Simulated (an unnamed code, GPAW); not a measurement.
# How MgAg2S2 (model structure) absorbs and reflects light

Aim: the dielectric function of MgAg2S2 (model structure), and the optical constants that follow from it. The structure is a model built here, which may or may not match a known phase. It was built so: All Ca replaced by Mg and Cu replaced by Ag in the P-3m1 structure of CaCu2S2. The cell is first relaxed with the unnamed code.

Program: GPAW 26.7.0. Level of theory: DFT, LDA, plane-wave PAW (GPAW data sets), scalar-relativistic, RPA, optical limit. Results are calculated unless marked as measured.

This is a report of a sequence of runs, with most program output left out.

## (1) The starting structure

It takes space group P-3m1 (No. 164, trigonal). Conventional cell: a = 3.891 Å, b = 3.891 Å, c = 6.442 Å, α = 90.00°, β = 90.00°, γ = 120.00°. Ag has 4 S at 2.38 Å nearest. S has 4 Ag at 2.38 Å and 3 Mg at 2.78 Å nearest. Nearest to Mg lie 6 S at 2.78 Å. All Ca replaced by Mg and Cu replaced by Ag in the P-3m1 structure of CaCu2S2. Farther neighbours and most contacts between anions are not listed.

Structure file:

```cif
data_structure
_symmetry_space_group_name_H-M 'P 1'
_symmetry_Int_Tables_number 1
_cell_length_a 3.8909
_cell_length_b 3.8909
_cell_length_c 6.4417
_cell_angle_alpha 90.000
_cell_angle_beta 90.000
_cell_angle_gamma 120.000
_cell_volume 84.46
loop_
_atom_site_label
_atom_site_type_symbol
_atom_site_fract_x
_atom_site_fract_y
_atom_site_fract_z
_atom_site_occupancy
Ag1 Ag 0.66667 0.33333 0.62351 1
Ag2 Ag 0.33333 0.66667 0.37649 1
S3 S 0.66667 0.33333 0.25370 1
S4 S 0.33333 0.66667 0.74630 1
Mg5 Mg 0.00000 0.00000 0.00000 1
```

## (2) Relaxation

Spectra hang on bond lengths, so the cell is first brought to its minimum.

This step: DFT, LDA, plane-wave PAW, default files, scalar-relativistic, relaxation (unnamed code).

File input.yaml:

```yaml
crystal:
  lattice:
    - [3.8909015, 0.0, 0.0]
    - [-1.94545075, 3.36961954, 0.0]
    - [0.0, 0.0, 6.44171338]
  atoms:
    - { symbol: Ag, position: [0.66666667, 0.33333333, 0.62351] }
    - { symbol: Ag, position: [0.33333333, 0.66666667, 0.37649] }
    - { symbol: S, position: [0.66666667, 0.33333333, 0.2537] }
    - { symbol: S, position: [0.33333333, 0.66666667, 0.7463] }
    - { symbol: Mg, position: [0.0, 0.0, 0.0] }
kpoints:
  mp_grid: { grid: [7, 7, 4] }
scf:
  occupations: { method: fermi_dirac, width: 0.05 }
hamiltonian:
  xc: lda
output:
  forces: true
  stress: true
relax:
  f_tol: 0.02
  max_steps: 50
  cell: {}
```

The run is started by

```bash
$ dft run input.yaml --threads 1 --pin off --max-ram 4096MiB --backend cpu --events-out ev --progress --plain --runs-dir out
```

Elapsed: 29 s, on 1 thread of Arm Neoverse V1, shared host; peak memory 0.35 GiB.

The steps of the relaxation:

```
step  energy less that of the first step (eV)  largest force component (eV/Å)  pressure (GPa)  volume (Å³)
   1                                   0.0000                          3.5658           13.28        84.46
   2                                  -0.9553                          1.1641            3.91        86.12
   3                                  -1.1619                          0.2673            0.58        87.70
   4                                  -1.1829                          0.0624           -0.81        88.84
   5                                  -1.1854                          0.0475            0.42        87.60
   6                                  -1.1861                          0.0232            0.04        87.94
   7                                  -1.1862                          0.0073           -0.02        87.96
  8*                                  -1.1865                          0.0073           -0.02        87.96
```

Relaxation steps marked * repeat the geometry before them on a plane-wave basis chosen anew for their cell, so energy and pressure can jump there.

The run keeps the 12 symmetry operations that it works with, so distortions that break them were not tested.

```
conventional cell, symmetrised  before  after  change
                         a (Å)   3.891  3.913  +0.6 %
                         b (Å)   3.891  3.913  +0.6 %
                         c (Å)   6.442  6.633  +3.0 %
              volume (Å³/atom)   16.89  17.59  +4.1 %
```

The atoms that moved most (Å, as changes of fractional coordinates times the final cell):

```
atom     dx     dy      dz  length
  S3  0.000  0.000  -0.335   0.335
  S4  0.000  0.000   0.335   0.335
 Ag1  0.000  0.000  -0.056   0.056
 Ag2  0.000  0.000   0.056   0.056
```

Final coordinates:

```xyz
5
Lattice="3.9133 0.0000 0.0000 -1.9566 3.3890 0.0000 0.0000 0.0000 6.6326" Properties=species:S:1:pos:R:3 pbc="T T T"
Ag    1.9566    1.1297    4.0798
Ag    0.0000    2.2593    2.5528
S     1.9566    1.1297    1.3479
S     0.0000    2.2593    5.2847
Mg    0.0000    0.0000    0.0000
```

The relaxation ends with a largest force component of 0.0073 eV/Å and a pressure of -0.02 GPa.

## (3) Ground state

First the ground state: is it a metal or has it a gap?

This step: DFT, LDA, plane-wave PAW (GPAW data sets), scalar-relativistic, ground state (GPAW 26.7.0).

File gs.py:

```python
from ase import Atoms
from ase.dft.bandgap import bandgap
from gpaw import GPAW, PW, FermiDirac

atoms = Atoms(['Ag', 'Ag', 'S', 'S', 'Mg'],
              cell=[[3.91325618, 0.00000000, 0.00000000],
                    [-1.95662809, 3.38897926, 0.00000000],
                    [0.00000000, 0.00000000, 6.63257666]],
              scaled_positions=[[0.66666667, 0.33333333, 0.61511485],
                                [0.33333333, 0.66666667, 0.38488515],
                                [0.66666667, 0.33333333, 0.20322550],
                                [0.33333333, 0.66666667, 0.79677450],
                                [1.00000000, 1.00000000, 1.00000000]],
              pbc=[True, True, True])
atoms.calc = GPAW(mode=PW(400), xc='LDA', kpts={'size': (7, 7, 4), 'gamma': True},
                  occupations=FermiDirac(0.05), maxiter=150, txt='gs.txt')
print('energy (eV)', atoms.get_potential_energy())
print('Fermi level (eV)', atoms.calc.get_fermi_level())
print('valence electrons', atoms.calc.get_number_of_electrons())
print('gap (eV)', bandgap(atoms.calc, output=None)[0])
print('direct gap (eV)', bandgap(atoms.calc, direct=True, output=None)[0])
atoms.calc.write('gs.gpw')
```

The run is started by

```bash
$ OMP_NUM_THREADS=1 python gs.py
```

This step gave:

- energy: -21.62 eV
- Fermi energy: 6.323 eV
- electrons: 56

The gap, 0.14 eV, is so small that the occupations stay smeared, and the carriers that the smearing makes get a Drude term.

## (4) Bands for the response

The response needs many more empty bands than the density does.

This step: DFT, LDA, plane-wave PAW (GPAW data sets), scalar-relativistic, bands at fixed density (GPAW 26.7.0).

File nscf.py:

```python
from ase.dft.bandgap import bandgap
from gpaw import GPAW, FermiDirac

calc = GPAW('gs.gpw').fixed_density(kpts={'size': (12, 12, 6), 'gamma': True}, nbands=64, convergence={'bands': 58},
                                    occupations=FermiDirac(0.05), txt='nscf.txt')
print('gap (eV)', bandgap(calc, output=None)[0])
print('direct gap (eV)', bandgap(calc, direct=True, output=None)[0])
print('top band over the Fermi level (eV)', min(calc.get_eigenvalues(kpt=k)[57] for k in range(len(calc.get_ibz_k_points()))) - calc.get_fermi_level())
calc.write('full.gpw', mode='all')
```

The run is started by

```bash
$ OMP_NUM_THREADS=1 python nscf.py
```

## (5) Dielectric function, RPA

Local fields let the induced charge screen the field inside the cell, which as a rule lowers ε, most along directions where the density is uneven.

This step: DFT, LDA, plane-wave PAW (GPAW data sets), scalar-relativistic, RPA, optical limit (GPAW 26.7.0).

File df.py:

```python
from gpaw.response.df import DielectricFunction

df = DielectricFunction('full.gpw', frequencies={'type': 'nonlinear', 'domega0': 0.03, 'omega2': 8},
                        ecut=80,
                        eta=0.05,
                        nbands=58,
                        rate=0.05,
                        txt='df.txt')
for direction in ['x', 'z']:
    df.get_dielectric_function(xc='RPA', direction=direction, filename=f'df_{direction}.csv')
```

The run is started by

```bash
$ OMP_NUM_THREADS=1 python df.py
```

Some rows of df_x.csv (energy; Re and Im without local fields; Re and Im with them):

```text
0.000000, 24.218609, -0.000000, 23.366235, -0.000000
0.555532, 8.548359, 0.723798, 7.674238, 0.722936
1.143969, 8.632945, 1.050725, 7.694973, 1.046291
1.768324, 9.367550, 1.565333, 8.321269, 1.547733
2.431988, 9.174249, 5.027939, 8.131121, 4.685608
3.138794, 9.709156, 4.626513, 8.497550, 4.274547
3.893091, 10.188238, 6.971926, 8.475665, 6.259112
4.699832, 6.670201, 12.936903, 6.182857, 10.574174
5.564682, 2.883754, 9.307689, 2.380650, 7.641316
6.494155, 0.370536, 8.736856, 0.703493, 6.772355
7.495775, -1.803883, 7.281160, -0.232804, 6.079996
8.578281, -2.415884, 4.437179, -1.256821, 4.033564
9.751884, -2.241675, 2.505128, -1.475430, 2.706218
11.028587, -1.342009, 1.925505, -0.900597, 2.141371
12.422601, -1.119273, 1.328052, -0.776361, 1.444721
13.950874, -0.624041, 0.844516, -0.409712, 1.002451
15.633783, -0.237791, 0.692501, -0.112101, 0.745897
17.496047, -0.041250, 0.591480, 0.115779, 0.590525
19.567954, 0.057276, 0.447113, 0.239554, 0.556236
```

The Im ε has structure finer than the step of the table below, so its rows give means over 1 eV, whole bins alone (the curve runs from 0.305 to 21.8 eV). Peaks (eV: height): E ∥ x 0.4: 3.97, 2.4: 4.69, 2.9: 5.20, 3.9: 6.48, 4.8: 10.6, 5.2: 9.78, 6.3: 8.97; E ∥ z 0.7: 20.1, 1.0: 8.14, 1.7: 8.15, 3.4: 12.7, 3.8: 10.5, 4.2: 10.0, 6.7: 9.90.

Sum at mesh points, not converged in k. Im ε against photon energy; means over each step:

```
photon energy (eV)  E ∥ x  E ∥ z
                 1   1.65   5.97
                 2   2.52   3.72
                 3   4.24   6.78
                 4   5.63   8.70
                 5   8.96   5.41
                 6   7.60   6.19
                 7   6.53   8.15
                 8   5.22   5.26
                 9   3.76   3.98
                10   2.57   2.59
                11   2.07   1.72
                12   1.65   1.44
                13   1.20   1.18
                14  0.997   1.01
                15  0.818  0.788
                16  0.717  0.736
                17  0.658  0.698
                18  0.590  0.628
                19  0.582  0.522
                20  0.518  0.483
                21  0.440  0.423
```

Values under 1 per cm are given as 1; sum at mesh points, not converged in k. Table of absorption coefficient by photon energy:

```
photon energy (eV)  E ∥ x (1/cm)  E ∥ z (1/cm)
               0.5         13497         10337
               1.0         34179         1.2e5
               1.5         41831         58456
               2.0         91371         1.7e5
               2.5         1.6e5         1.2e5
               3.0         2.0e5         2.2e5
               3.5         2.6e5         5.6e5
               4.0         4.0e5         5.8e5
               4.5         5.5e5         8.2e5
               5.0         7.8e5         6.4e5
               5.5         9.0e5         5.6e5
               6.0         1.0e6         8.5e5
               6.5         1.2e6         9.5e5
               7.0         1.2e6         1.4e6
               7.5         1.4e6         1.6e6
               8.0         1.5e6         1.4e6
               8.5         1.5e6         1.6e6
               9.0         1.5e6         1.6e6
               9.5         1.5e6         1.6e6
              10.0         1.5e6         1.5e6
              10.5         1.4e6         1.5e6
              11.0         1.4e6         1.5e6
              11.5         1.4e6         1.3e6
              12.0         1.4e6         1.3e6
              12.5         1.4e6         1.3e6
              13.0         1.3e6         1.2e6
              13.5         1.2e6         1.2e6
              14.0         1.2e6         1.2e6
              14.5         1.2e6         1.1e6
              15.0         1.1e6         1.1e6
              15.5         1.1e6         9.7e5
              16.0         9.8e5         9.9e5
              16.5         9.8e5         1.0e6
              17.0         9.6e5         1.0e6
              17.5         8.7e5         9.7e5
              18.0         8.3e5         9.6e5
              18.5         8.9e5         9.5e5
              19.0         8.8e5         8.9e5
              19.5         8.4e5         7.9e5
              20.0         8.6e5         8.1e5
              20.5         7.8e5         7.6e5
              21.0         7.3e5         7.6e5
              21.5         7.3e5         6.6e5
```

The reflectivity at normal incidence has structure finer than the step of the table below, so its rows give means over 0.5 eV, whole bins alone (the curve runs from 0.305 to 21.8 eV). Peaks (eV: height): E ∥ x 0.37: 29.3, 4.84: 37.6, 5.22: 37.1, 6.33: 39.1, 7.97: 41.5, 9.48: 39.5, 12.18: 35.8; E ∥ z 0.68: 48.7, 3.38: 40.5, 3.81: 37.0, 4.33: 37.4, 4.70: 37.3, 7.79: 42.5, 9.89: 44.9.

Sum at mesh points, not converged in k. Table of reflectivity at normal incidence by photon energy; means over each step:

```
photon energy (eV)  E ∥ x (%)  E ∥ z (%)
               1.0       24.6       28.7
               1.5       24.2       26.4
               2.0       25.7       25.3
               2.5       27.1       27.5
               3.0       26.0       31.7
               3.5       26.0       36.1
               4.0       29.1       34.2
               4.5       33.2       34.3
               5.0       35.2       25.3
               5.5       32.9       21.8
               6.0       32.3       28.9
               6.5       35.7       33.3
               7.0       34.7       39.0
               7.5       36.0       40.3
               8.0       39.5       38.1
               8.5       36.1       38.2
               9.0       37.9       40.5
               9.5       38.4       41.8
              10.0       36.7       42.6
              10.5       34.2       41.0
              11.0       32.8       40.4
              11.5       32.5       35.4
              12.0       34.5       31.9
              12.5       33.4       32.0
              13.0       32.1       30.4
              13.5       29.3       27.5
              14.0       27.7       28.8
              14.5       26.2       27.0
              15.0       24.0       25.0
              15.5       21.5       20.6
              16.0       18.8       18.0
              16.5       17.0       17.0
              17.0       16.8       17.0
              17.5       14.8       16.1
              18.0       12.2       14.6
              18.5       11.4       15.3
              19.0       12.1       14.0
              19.5       10.9       11.7
              20.0       11.6       12.2
              20.5       10.4       10.5
              21.0       8.88       10.8
              21.5       8.45       9.30
```

The loss function −Im 1/ε at q → 0 has structure finer than the step of the table below, so its rows give means over 1 eV, whole bins alone (the curve runs from 0.305 to 21.8 eV). Peaks (eV: height): E ∥ x 17.4: 1.66, 20.6: 1.74; E ∥ z 19.1: 1.85, 20.1: 1.87.

Sum at mesh points, not converged in k. The loss function −Im 1/ε at q → 0 by energy loss; means over each step:

```
energy loss (eV)   E ∥ x   E ∥ z
               1  0.0227  0.0500
               2  0.0298  0.0453
               3  0.0545  0.0444
               4  0.0573  0.0935
               5  0.0897   0.159
               6   0.121   0.112
               7   0.153   0.120
               8   0.183   0.180
               9   0.234   0.210
              10   0.317   0.275
              11   0.405   0.396
              12   0.480   0.556
              13   0.662   0.709
              14   0.885   0.860
              15    1.15    1.19
              16    1.39    1.36
              17    1.51    1.43
              18    1.55    1.56
              19    1.54    1.78
              20    1.64    1.75
              21    1.61    1.79
```

The Im ε, E ∥ x has structure finer than the step of the table below, so its rows give means over 0.5 eV, whole bins alone (the curve runs from 0.305 to 21.8 eV). Peaks (eV: height): without local fields 0.40: 3.98, 1.38: 3.21, 2.43: 5.03, 2.86: 5.56, 4.65: 13.2, 5.17: 11.7, 6.28: 11.6; with local fields 0.40: 3.97, 2.43: 4.69, 2.90: 5.20, 3.94: 6.48, 4.84: 10.6, 5.17: 9.78, 6.28: 8.97.

Sum at mesh points, not converged in k. Im ε, E ∥ x against photon energy; means over each step:

```
photon energy (eV)  without local fields  with local fields
               1.0                  1.78               1.77
               1.5                  1.99               1.96
               2.0                  2.39               2.30
               2.5                  4.27               3.90
               3.0                  4.59               4.30
               3.5                  4.58               4.27
               4.0                  6.58               5.69
               4.5                  10.2               8.17
               5.0                  11.0               9.29
               5.5                  9.12               7.66
               6.0                  9.85               7.56
               6.5                  9.48               7.44
               7.0                  8.39               6.53
               7.5                  7.40               6.18
               8.0                  5.61               5.18
               8.5                  4.65               4.20
               9.0                  3.85               3.81
               9.5                  3.01               3.13
              10.0                  2.34               2.52
              10.5                  2.10               2.26
              11.0                  1.89               2.07
              11.5                  1.80               1.90
              12.0                  1.52               1.66
              12.5                  1.26               1.38
              13.0                  1.08               1.21
              13.5                 0.982               1.06
              14.0                 0.852              0.992
              14.5                 0.788              0.903
              15.0                 0.747              0.809
              15.5                 0.709              0.763
              16.0                 0.693              0.708
              16.5                 0.705              0.715
              17.0                 0.629              0.657
              17.5                 0.588              0.594
              18.0                 0.576              0.578
              18.5                 0.573              0.618
              19.0                 0.486              0.578
              19.5                 0.443              0.554
              20.0                 0.397              0.519
              20.5                 0.356              0.460
              21.0                 0.347              0.438
              21.5                 0.330              0.426
```

At chosen wavelengths:

```
wavelength (nm)   n x    k x  R (%) x   1/α x   n z    k z  R (%) z   1/α z
           1550  3.15  0.245     27.1  501 nm  2.32  1.084     24.4  114 nm
            633  3.03  0.422     26.2  119 nm  3.06  0.731     28.1   69 nm
            532  3.14  0.611     28.3   69 nm  2.88  0.335     24.1  126 nm
            450  2.95  0.782     27.2   46 nm  3.03  0.779     28.1   46 nm
            308  2.83  0.917     27.0   27 nm  2.66  1.408     30.8   17 nm
            248  2.60  1.547     32.3   13 nm  1.83  1.235     23.2   16 nm
            193  1.89  1.908     36.9  8.1 nm  2.39  1.458     29.8   11 nm
```

In reflection the computed colour is grey: x = 0.304, y = 0.317, luminous reflectivity 26 %.

## (6) What came out

At this level (LDA, RPA) MgAg2S2 is a semimetal or has a tiny gap, with few carriers whose number hangs on mesh and smearing,. The mesh is too coarse to trust the carriers' weight, the reflectivity or the colour to better than tens of per cent. The cell grew by 4.1 % in volume. In reflection the computed colour is grey: x = 0.304, y = 0.317, luminous reflectivity 26 %. The carriers' damping of 0.05 eV is typed, not computed; it shapes the response at the lowest energies. The run has no spin polarisation; magnetic order or correlation, untested here, could change the spectrum. The curves end at 22 eV, about where the summed bands run out. The gap is so small that the smearing puts carriers across it; at a true gap they would be absent, and excitons are missing too. In this version of GPAW the matrix elements of the optical limit are incomplete, which can lower ε − 1 by up to a tenth where first-row anions or d states rule, and shift it by more in d metals. GPAW's carrier term has the form −ωp²/(ω + i·rate)², which damps like twice the rate and fails at low energy, so the curves leave the lowest energies out. The sum runs over mesh points 0.16 Å⁻¹ apart with no interpolation, so peaks are partly noise of the mesh, and the Drude plasma energy, a sum over the Fermi surface, isn't converged.

[Machine, clock and banner lines and Python warnings are left out of the logs.]

[Logs are printed without paths, hosts, clocks, repeated set-up lines and the standing remarks that a program may print on its own settings, such as how far it seeks lower states.]

[Hosts, paths, dates, database ids (printed as entryN), source tags and the programs' standing remarks are cut or masked in the printed files.]
